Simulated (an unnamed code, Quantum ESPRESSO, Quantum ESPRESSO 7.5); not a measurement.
## Pd: work function by face

Wanted: work functions of Pd face by face, under two functionals.

Program: Quantum ESPRESSO 7.5. Level of theory: plane-wave DFT, PBE, GBRV ultrasoft pseudopotentials (geometry and cross-check by the unnamed code with PAW datasets; geometry under PBE). Results are calculated unless marked as measured.

Experimental background.

For Pd (clean single-crystal faces), “Anisotropic work function of elemental crystals” (2019, arxiv:1902.07811) quotes earlier work: work function of (111) (clean (111) face) 5.67 eV; work function of (100) (clean (100) face) 5.48 eV; work function of (110) (clean (110) face) 5.07 eV.

## (1) The structure

The cell holds 5 atoms: 5 Pd. Its edges and angles: a = 2.751 Å, b = 2.751 Å, c = 24.984 Å, α = 90.0°, β = 90.0°, γ = 60.0°. It derives from Pd. Vacuum lies along c.

## (2) Relaxation with the unnamed code of (111)

The geometry comes first, from a plane-wave PAW code, so that the later runs on this slab share one structure.

The input, input.yaml:

```yaml
crystal:
  lattice:
    - [2.7506453788, 0.0, 0.0]
    - [1.3753226894, 2.3821287749, 0.0]
    - [0.0, 0.0, 24.9835701886]
  atoms:
    - { symbol: Pd, position: [0.6666666667, 0.6666666667, 0.3202104399] }
    - { symbol: Pd, position: [0.0, 0.0, 0.4101052199] }
    - { symbol: Pd, position: [0.3333333333, 0.3333333333, 0.5] }
    - { symbol: Pd, position: [0.6666666667, 0.6666666667, 0.5898947801] }
    - { symbol: Pd, position: [0.0, 0.0, 0.6797895601] }
kpoints:
  mp_grid: { grid: [12, 12, 1] }
hamiltonian:
  xc: pbe
scf:
  occupations: { method: fermi_dirac, width: 0.1 }
  convergence: { dr2_threshold: 1.0e-08 }
efield:
  axis: 3
  dipole_correction: true
  ramp_position: 0.97
  ramp_width: 0.04
relax:
  f_tol: 0.01
  constraints: [{ sites: [2] }]
output:
  write_potential: true
  write_density: true
  volumetric_format: npy
```

Run with:

```bash
dft run input.yaml --threads 4 --pin off --max-ram 8192MiB --backend cpu --events-out ev --progress --plain --runs-dir out
```

Numbers of over 12 decimals in the logs are rounded to 6 here.

What it wrote:

```text
Engine: dft, aarch64-unknown-linux-gnu
Pseudopotentials: kind: paw
Pseudopotential: Pd, paw, valence charge 18, recommended cutoff 420 eV (normal), Pd.paw
Functional definition: PBE
  parameter kappa = 0.804
  parameter beta = 0.066725
  exchange = pbe_x(kappa = kappa, mu = beta*pi^2/3)
  correlation = pbe_c(beta = beta)
Crystal: 5 atoms, lattice volume = 163.702 Å³
Basis set: ecut = 420 eV, 3209 PW (Γ), exchange–correlation on 40×40×360 points (8 copies of the dense FFT grid, shifted against one another)
Bands: 54, of which v1, the nominal top of the filled ones, is band 45 counted from 1 (44 counted from 0)
Symmetry: 6 space group operations
k-points: 19 of 144 (time reversal used)
Non-local potential: Pd, projectors of the file, l = 0: 2, l = 1: 2, l = 2: 2, l = 3: 1
PAW form: soft (Blöchl's): semilocal exchange-correlation on the pseudo side does not see the compensation charge
PAW one-centre angular grid: Pd, 590 points (default); XC on 64 Gauss nodes
Initial density: superposition of atomic densities (neutral atoms: chi_scale 0, normalization atom), corrected by the library's trained network
Initial wavefunctions: pseudopotential atomic-orbital guess
Functional: x = pbe(κ = 0.804, μ = 0.219515), c = pbe(β = 0.066725)
SCF iter   1: F=—  HF=-34863.341750 eV  |F-HF|=—  |Δ(HF+E_count)|=         —  Δρ=1.29e-2  dr2=2.59e0  ethr=1.77e-3  p=-0.000 e·Å  D=-2.67e-4 V/Å  ΔV_dip=0.01 eV  dr2_dipole=2.27e-4  V_vac-E_F(+/−)=4.87/4.86 eV  ⟨swp⟩=8.7  Hψ=4321  notcnv=0  defer=4
efield: sawtooth ramp at fractional position 0.9700 (set: `efield.ramp_position`, or a place that a band, a saddle search or an elastic batch's reference lends), width 0.0400; the density the first Hamiltonian is built on has a dipole p = -0.000 e·Å; the dipole correction subtracts the counter field D = -2.67e-4 V/Å, which shifts the + side's vacuum level by +0.01 eV against the − side's; the planar-averaged density in the ramp window peaks in size at 4.1e-5 e/Å³
preconditioner: auto → LDOS  [metal: Δε(μ)=0.004 eV  Ē_g=7.233 eV  σ=0.100 eV  W_gap=0.01  n_scr=18 (ndim 8)  ℏωp=20.5 eV  f_vac=0.512  D(μ)=10.54/eV (n_scr^D=128)  β→1.0]
SCF iter   2: F=—  HF=-34863.310350 eV  |F-HF|=—  |Δ(HF+E_count)|=   3.14e-2  Δρ=7.17e-3  dr2=2.80e-1  ethr=1.77e-3  p=0.000 e·Å  D=3.87e-4 V/Å  ΔV_dip=-0.01 eV  dr2_dipole=2.45e-4  V_vac-E_F(+/−)=5.21/5.22 eV  ⟨swp⟩=2.4  Hψ=1277  notcnv=0  defer=20
SCF iter   3: F=—  HF=-34863.303322 eV  |F-HF|=—  |Δ(HF+E_count)|=   7.03e-3  Δρ=2.82e-3  dr2=1.35e-1  ethr=3.11e-4  p=-0.000 e·Å  D=-1.79e-4 V/Å  ΔV_dip=0.00 eV  dr2_dipole=5.90e-5  V_vac-E_F(+/−)=5.16/5.15 eV  ⟨swp⟩=1.9  Hψ=1089  notcnv=0  defer=26
SCF iter   4: F=—  HF=-34863.301559 eV  |F-HF|=—  |Δ(HF+E_count)|=   1.76e-3  Δρ=5.37e-4  dr2=1.02e-3  ethr=1.50e-4  p=0.000 e·Å  D=2.90e-6 V/Å  ΔV_dip=-0.00 eV  dr2_dipole=4.90e-5  V_vac-E_F(+/−)=5.23/5.23 eV  ⟨swp⟩=1.6  Hψ=1025  notcnv=0  defer=26
SCF iter   5: F=—  HF=-34863.301970 eV  |F-HF|=—  |Δ(HF+E_count)|=   4.11e-4  Δρ=1.72e-4  dr2=1.33e-4  ethr=1.14e-6  p=-0.000 e·Å  D=-3.28e-5 V/Å  ΔV_dip=0.00 eV  dr2_dipole=2.37e-5  V_vac-E_F(+/−)=5.23/5.23 eV  ⟨swp⟩=2.3  Hψ=1713  notcnv=0  defer=26
SCF iter   6: F=—  HF=-34863.302022 eV  |F-HF|=—  |Δ(HF+E_count)|=   5.18e-5  Δρ=7.41e-5  dr2=2.02e-5  ethr=1.48e-7  p=-0.000 e·Å  D=-2.11e-5 V/Å  ΔV_dip=0.00 eV  dr2_dipole=5.54e-6  V_vac-E_F(+/−)=5.23/5.23 eV  ⟨swp⟩=2.2  Hψ=1630  notcnv=0  defer=26
SCF iter   7: F=—  HF=-34863.302041 eV  |F-HF|=—  |Δ(HF+E_count)|=   1.87e-5  Δρ=2.63e-5  dr2=6.85e-6  ethr=2.24e-8  p=-0.000 e·Å  D=-1.11e-5 V/Å  ΔV_dip=0.00 eV  dr2_dipole=2.16e-6  V_vac-E_F(+/−)=5.23/5.23 eV  ⟨swp⟩=2.0  Hψ=1475  notcnv=0  defer=26
SCF iter   8: F=—  HF=-34863.302061 eV  |F-HF|=—  |Δ(HF+E_count)|=   1.99e-5  Δρ=1.67e-5  dr2=2.01e-6  ethr=7.61e-9  p=-0.000 e·Å  D=-9.70e-6 V/Å  ΔV_dip=0.00 eV  dr2_dipole=5.91e-7  V_vac-E_F(+/−)=5.23/5.23 eV  ⟨swp⟩=1.4  Hψ=1105  notcnv=0  defer=22
SCF iter   9: F=—  HF=-34863.302062 eV  |F-HF|=—  |Δ(HF+E_count)|=   6.33e-7  Δρ=9.26e-6  dr2=3.96e-7  ethr=2.23e-9  p=-0.000 e·Å  D=-3.06e-6 V/Å  ΔV_dip=0.00 eV  dr2_dipole=3.05e-8  V_vac-E_F(+/−)=5.23/5.23 eV  ⟨swp⟩=1.8  Hψ=1316  notcnv=0  defer=22
SCF iter  10: F=—  HF=-34863.302062 eV  |F-HF|=—  |Δ(HF+E_count)|=   5.77e-8  Δρ=4.49e-6  dr2=8.73e-8  ethr=4.40e-10  p=-0.000 e·Å  D=-2.12e-6 V/Å  ΔV_dip=0.00 eV  dr2_dipole=1.13e-9  V_vac-E_F(+/−)=5.23/5.23 eV  ⟨swp⟩=1.4  Hψ=1061  notcnv=0  defer=22
SCF iter  11: F=—  HF=-34863.302062 eV  |F-HF|=—  |Δ(HF+E_count)|=   1.43e-8  Δρ=2.00e-6  dr2=1.53e-8  ethr=9.71e-11  p=-0.000 e·Å  D=-1.96e-7 V/Å  ΔV_dip=0.00 eV  dr2_dipole=7.39e-11  V_vac-E_F(+/−)=5.23/5.23 eV  ⟨swp⟩=1.4  Hψ=1053  notcnv=0  defer=22
SCF iter  12: F=-34863.302062 eV  HF=-34863.302062 eV  |F-HF|=6.60e-9  |Δ(HF+E_count)|=   6.45e-9  Δρ=4.37e-7  dr2=8.17e-10  ethr=1.11e-11  p=-0.000 e·Å  D=-7.84e-7 V/Å  ΔV_dip=0.00 eV  dr2_dipole=1.34e-10  V_vac-E_F(+/−)=5.23/5.23 eV  ⟨swp⟩=9.1  Hψ=6427  notcnv=0
SCF 1 converged in 12 iterations: F = -34863.302062 eV  dr2 = 8.17e-10
  greatest PAW one-centre occupation: 0.999 electrons in one spin orbital (limit 2), on the Pd atom at site 4 (counted from 0), in its partial waves of l = 0
relax step   1: F+E_penalty+E_count = -34863.30206163 eV  Δ(F+E_penalty+E_count) = +0.000e0 eV  max|allowed force component| = 3.156e-1 eV/Å  Δτ_max = 0.0000 Å  (12 SCF iters, accepted)
Initial density: handed on by an earlier stage of this run
Initial wavefunctions: those handed on with the density
iter 1 solved again at ethr=4.12e-4 eV; its pass at ethr=3.10e-3 eV (dr2=3.71e-1 eV) is discarded
SCF iter   1: F=—  HF=-34863.410530 eV  |F-HF|=—  |Δ(HF+E_count)|=         —  Δρ=1.55e-2  dr2=3.59e-1  ethr=4.12e-4  p=0.000 e·Å  D=4.60e-6 V/Å  ΔV_dip=-0.00 eV  dr2_dipole=1.43e-7  V_vac-E_F(+/−)=5.26/5.26 eV  ⟨swp⟩=1.5  Hψ=3984  notcnv=0  defer=19
efield: sawtooth ramp at fractional position 0.9700 (set: `efield.ramp_position`, or a place that a band, a saddle search or an elastic batch's reference lends), width 0.0400; the density the first Hamiltonian is built on has a dipole p = 0.000 e·Å; the dipole correction subtracts the counter field D = 4.60e-6 V/Å, which shifts the + side's vacuum level by -0.00 eV against the − side's; the planar-averaged density in the ramp window peaks in size at 4.6e-6 e/Å³
preconditioner: auto → LDOS  [metal: Δε(μ)=0.012 eV  Ē_g=7.220 eV  σ=0.100 eV  W_gap=0.03  n_scr=18 (ndim 8)  ℏωp=20.5 eV  f_vac=0.501  D(μ)=10.52/eV (n_scr^D=128)  β→1.0]
[...]
SCF iter  12: F=-34863.329179 eV  HF=-34863.329179 eV  |F-HF|=2.15e-9  |Δ(HF+E_count)|=   1.44e-8  Δρ=8.46e-7  dr2=4.33e-9  ethr=1.11e-11  p=0.000 e·Å  D=1.65e-6 V/Å  ΔV_dip=-0.00 eV  dr2_dipole=3.19e-12  V_vac-E_F(+/−)=5.26/5.26 eV  ⟨swp⟩=8.7  Hψ=6334  notcnv=0
SCF 2 converged in 12 iterations: F = -34863.329179 eV  dr2 = 4.33e-9
  greatest PAW one-centre occupation: 0.999 electrons in one spin orbital (limit 2), on the Pd atom at site 0 (counted from 0), in its partial waves of l = 0
relax step   2: F+E_penalty+E_count = -34863.32917908 eV  Δ(F+E_penalty+E_count) = -2.712e-2 eV  max|allowed force component| = 1.212e-1 eV/Å  Δτ_max = 0.1566 Å  (12 SCF iters, accepted)
SCF iter   1: F=—  HF=-34863.342697 eV  |F-HF|=—  |Δ(HF+E_count)|=         —  Δρ=5.05e-3  dr2=3.63e-2  ethr=3.56e-4  p=0.000 e·Å  D=2.02e-6 V/Å  ΔV_dip=-0.00 eV  dr2_dipole=8.73e-10  V_vac-E_F(+/−)=5.24/5.24 eV  ⟨swp⟩=4.7  Hψ=2405  notcnv=0  defer=30
efield: sawtooth ramp at fractional position 0.9700 (set: `efield.ramp_position`, or a place that a band, a saddle search or an elastic batch's reference lends), width 0.0400; the density the first Hamiltonian is built on has a dipole p = 0.000 e·Å; the dipole correction subtracts the counter field D = 2.02e-6 V/Å, which shifts the + side's vacuum level by -0.00 eV against the − side's; the planar-averaged density in the ramp window peaks in size at 5.3e-6 e/Å³
preconditioner: auto → LDOS  [metal: Δε(μ)=0.030 eV  Ē_g=7.187 eV  σ=0.100 eV  W_gap=0.07  n_scr=18 (ndim 8)  ℏωp=20.5 eV  f_vac=0.502  D(μ)=10.78/eV (n_scr^D=128)  β→1.0]
SCF iter   2: F=—  HF=-34863.344696 eV  |F-HF|=—  |Δ(HF+E_count)|=   2.00e-3  Δρ=3.77e-3  dr2=6.66e-2  ethr=4.03e-5  p=-0.000 e·Å  D=-3.73e-4 V/Å  ΔV_dip=0.01 eV  dr2_dipole=2.07e-3  V_vac-E_F(+/−)=5.35/5.34 eV  ⟨swp⟩=2.9  Hψ=2151  notcnv=0  defer=30
SCF iter   3: F=—  HF=-34863.334004 eV  |F-HF|=—  |Δ(HF+E_count)|=   1.07e-2  Δρ=8.48e-4  dr2=4.28e-3  ethr=4.03e-5  p=-0.000 e·Å  D=-1.35e-4 V/Å  ΔV_dip=0.00 eV  dr2_dipole=5.98e-4  V_vac-E_F(+/−)=5.26/5.26 eV  ⟨swp⟩=2.1  Hψ=1596  notcnv=0  defer=30
SCF iter   4: F=—  HF=-34863.334059 eV  |F-HF|=—  |Δ(HF+E_count)|=   5.47e-5  Δρ=4.69e-4  dr2=1.33e-3  ethr=4.75e-6  p=-0.000 e·Å  D=-1.04e-4 V/Å  ΔV_dip=0.00 eV  dr2_dipole=9.87e-5  V_vac-E_F(+/−)=5.26/5.26 eV  ⟨swp⟩=2.1  Hψ=1465  notcnv=0  defer=30
SCF iter   5: F=—  HF=-34863.333903 eV  |F-HF|=—  |Δ(HF+E_count)|=   1.56e-4  Δρ=1.67e-4  dr2=1.50e-4  ethr=1.47e-6  p=-0.000 e·Å  D=-2.42e-5 V/Å  ΔV_dip=0.00 eV  dr2_dipole=1.80e-5  V_vac-E_F(+/−)=5.25/5.25 eV  ⟨swp⟩=2.0  Hψ=1457  notcnv=0  defer=30
SCF iter   6: F=—  HF=-34863.333893 eV  |F-HF|=—  |Δ(HF+E_count)|=   1.05e-5  Δρ=7.05e-5  dr2=1.06e-5  ethr=1.67e-7  p=-0.000 e·Å  D=-4.20e-6 V/Å  ΔV_dip=0.00 eV  dr2_dipole=1.93e-9  V_vac-E_F(+/−)=5.25/5.25 eV  ⟨swp⟩=2.1  Hψ=1476  notcnv=0  defer=30
SCF iter   7: F=—  HF=-34863.333888 eV  |F-HF|=—  |Δ(HF+E_count)|=   5.19e-6  Δρ=3.51e-5  dr2=6.13e-6  ethr=1.17e-8  p=0.000 e·Å  D=2.96e-6 V/Å  ΔV_dip=-0.00 eV  dr2_dipole=2.78e-7  V_vac-E_F(+/−)=5.25/5.25 eV  ⟨swp⟩=2.0  Hψ=1254  notcnv=0  defer=30
SCF iter   8: F=—  HF=-34863.333902 eV  |F-HF|=—  |Δ(HF+E_count)|=   1.39e-5  Δρ=1.71e-5  dr2=1.67e-6  ethr=6.81e-9  p=0.000 e·Å  D=2.94e-6 V/Å  ΔV_dip=-0.00 eV  dr2_dipole=2.01e-7  V_vac-E_F(+/−)=5.25/5.25 eV  ⟨swp⟩=1.0  Hψ=1018  notcnv=0  defer=30
SCF iter   9: F=—  HF=-34863.333902 eV  |F-HF|=—  |Δ(HF+E_count)|=   9.46e-8  Δρ=4.69e-6  dr2=9.17e-8  ethr=1.85e-9  p=0.000 e·Å  D=2.58e-6 V/Å  ΔV_dip=-0.00 eV  dr2_dipole=5.15e-12  V_vac-E_F(+/−)=5.25/5.25 eV  ⟨swp⟩=1.3  Hψ=1016  notcnv=0  defer=30
SCF iter  10: F=—  HF=-34863.333902 eV  |F-HF|=—  |Δ(HF+E_count)|=   5.26e-8  Δρ=2.25e-6  dr2=2.88e-8  ethr=1.02e-10  p=0.000 e·Å  D=1.57e-6 V/Å  ΔV_dip=-0.00 eV  dr2_dipole=1.69e-10  V_vac-E_F(+/−)=5.25/5.25 eV  ⟨swp⟩=2.0  Hψ=1295  notcnv=0  defer=30
SCF iter  11: F=-34863.333902 eV  HF=-34863.333902 eV  |F-HF|=4.07e-9  |Δ(HF+E_count)|=   1.45e-8  Δρ=1.06e-6  dr2=8.74e-9  ethr=1.11e-11  p=0.000 e·Å  D=2.07e-6 V/Å  ΔV_dip=-0.00 eV  dr2_dipole=5.91e-10  V_vac-E_F(+/−)=5.25/5.25 eV  ⟨swp⟩=8.8  Hψ=6341  notcnv=0
SCF 3 converged in 11 iterations: F = -34863.333902 eV  dr2 = 8.74e-9
relax step   3: F+E_penalty+E_count = -34863.33390180 eV  Δ(F+E_penalty+E_count) = -4.723e-3 eV  max|allowed force component| = 9.954e-3 eV/Å  Δτ_max = 0.0477 Å  (11 SCF iters, accepted)
NSCF: frozen V_eff on 19 k-points
the band table was solved once a step of the walk had ended and its energy, with any forces and stress, was formed, with the checks that follow a solve (5344 applications of the Hamiltonian). They found nothing against the state; the energy, forces and stress were not computed again (output.eigenvalues in the input reference)
WARN: The output density's exchange-correlation potential varies sharply where the density is thin. Do not read a vacuum level from v_tot or v_xc, or from such a field of the output density. On a cell that repeats whose density bears no net charge and no dipole along the vacuum's axis use v_es (v_loc + v_h of the components); under efield.dipole_correction with no amplitude use v_es + v_field, which holds any externa [...]
SCF converged after 11 iterations
Free energy (F): -34863.333902 eV
Harris-Foulkes:  -34863.333902 eV  (|F-HF|=4.07e-9)
Internal energy: -34862.995639 eV  (E = F + TS)
E sigma→0 (E₀):  -34863.164770 eV
Entropy (-TS):   -0.338263 eV (-67.653 meV/atom)
Fermi energy:    6.035864 eV
Dipole field:    D = 0.000038 V/Å  (p = 0.000035 e·Å, saw-weighted, corrected)
Work function:   Φ+ = 5.2520 eV   Φ− = 5.2529 eV
Levels:          The Fermi level and band energies are counted from a zero that moves with the ramp; work functions are not
--- Per-component energies (eV) ---
  E_band       = -1902.472311
  E_kinetic    = 2566.526067
  E_local      = -148039.640174  (includes V_loc(G=0)·N_el)
  E_nonlocal   = 1087.040409
  E_hartree    = 72593.437893
  E_xc         = -841.178899
  E_vxc        = -1054.999504  (∫ρ·V_xc dr)
  E_paw        = -18751.883255  (= ΣΔE_a)
  E_vpaw       = -1648.284007  (= ΣTr[D̂ρ^β])
  E_aug_tail   = 0.001115  (compensation charges beyond the density's cutoff)
  E_efield     = 0.000000  (sawtooth field / dipole correction)
  E_vefield    = -0.000859  (∫n·V_field dr)
  E_ewald      = 56522.701206
  E_smearing   = -0.338263  (= −TS)
  E_closure    = -0.000000  (closes the sum)
  Σ components = -34863.333902   (vs F -34863.333902, Δ=0.00e0)
--- Forces (eV/Å), atoms counted from 1 ---
  atom   1  Pd     0.00000000    -0.00000000    -0.00995436
  atom   2  Pd    -0.00000000    -0.00000000     0.00508574
  atom   3  Pd    -0.00000000    -0.00000000    -0.00000706
  atom   4  Pd     0.00000000     0.00000000    -0.00506438
  atom   5  Pd    -0.00000000     0.00000000     0.00993370
  max |Σ_I F_I| component: 6.35e-6 eV/Å
--- Band table (eV; the first three rows and the last of 19) ---
  k-point 0: bands = [... 41 lower, 4.9937, 4.9937, 5.3269, 5.3269, 5.7363, 5.7363, 5.9364, 5.9364, ... 5 higher]
  k-point 1: bands = [... 41 lower, 4.9978, 5.0352, 5.2773, 5.3226, 5.4013, 5.7358, 5.9444, 5.9995, ... 5 higher]
  k-point 2: bands = [... 41 lower, 4.6327, 4.9003, 4.9712, 5.3062, 5.5665, 5.7290, 5.9624, 6.7413, ... 5 higher]
  k-point 18: bands = [... 41 lower, 5.5717, 5.7486, 5.8124, 5.8124, 12.3013, 12.3013, 12.4563, 12.8182, ... 5 higher]
--- Relaxed structure (3 steps of the walk, 3 accepted, 0 SCFs on fresh bases) ---
  F+E_penalty+E_count = -34863.33390180 eV   max|allowed force component| = 9.954e-3 eV/Å
  atoms:
    - { symbol: Pd, position: [0.666667, 0.666667, 0.315852] }
    - { symbol: Pd, position: [-2.4140646623262147e-18, 0, 0.408032] }
    - { symbol: Pd, position: [0.333333, 0.333333, 0.500000] }
    - { symbol: Pd, position: [0.666667, 0.666667, 0.591968] }
    - { symbol: Pd, position: [5.074914669969844e-18, 0, 0.684148] }
```

Run time: 14 s. Hardware: 4 threads of Arm Neoverse V2, shared host; peak memory 0.53 GiB; 53 s of CPU time.

The steps of the relaxation:

```csv
step,energy less that of the first step (eV),largest force component (eV/Å)
1,0.0000,0.3156
2,-0.0271,0.1212
3,-0.0318,0.0100
```

Forces are held to the 6 operations that the run works with; a distortion that breaks them can't arise in this run.

The atoms that moved most (Å):

```
atom     dx     dy      dz  length
 Pd5  0.000  0.000   0.109   0.109
 Pd1  0.000  0.000  -0.109   0.109
 Pd4  0.000  0.000   0.052   0.052
 Pd2  0.000  0.000  -0.052   0.052
```

The relaxed structure:

```xyz
5
Lattice="2.7506 0.0000 0.0000 1.3753 2.3821 0.0000 0.0000 0.0000 24.9836" Properties=species:S:1:pos:R:3
Pd    2.7506    1.5881    7.8911
Pd    0.0000    0.0000   10.1941
Pd    1.3753    0.7940   12.4918
Pd    2.7506    1.5881   14.7895
Pd    0.0000    0.0000   17.0925
```

The relaxation lowers the energy by 6 meV an atom. Held were the atoms numbered 3; the forces quoted are those on the free ones.

Numbers from this step:

```
free energy                     : -34863.3339 eV
energy at zero smearing         : -34863.1648 eV
smearing term TS                : 0.3383 eV
Fermi energy                    : 6.036 eV
symmetry operations             : 6
work function of the upper face : 5.252 eV
work function of the lower face : 5.253 eV
dipole along the normal         : 3.46e-5 e·Å
```

[end of part 1 of 6]

[Logs are printed without paths, hosts, clocks, repeated set-up lines and the standing remarks that a program may print on its own settings, such as how far it seeks lower states.]

[Hosts, paths, dates, database ids (printed as entryN), source tags and the programs' standing remarks are cut or masked in the printed files.]

[Maps of the electrostatic potential energy from the unnamed code leave out the sawtooth potential of an applied field or a dipole correction, so their vacuum need not be flat; planar profiles and work functions include it.]
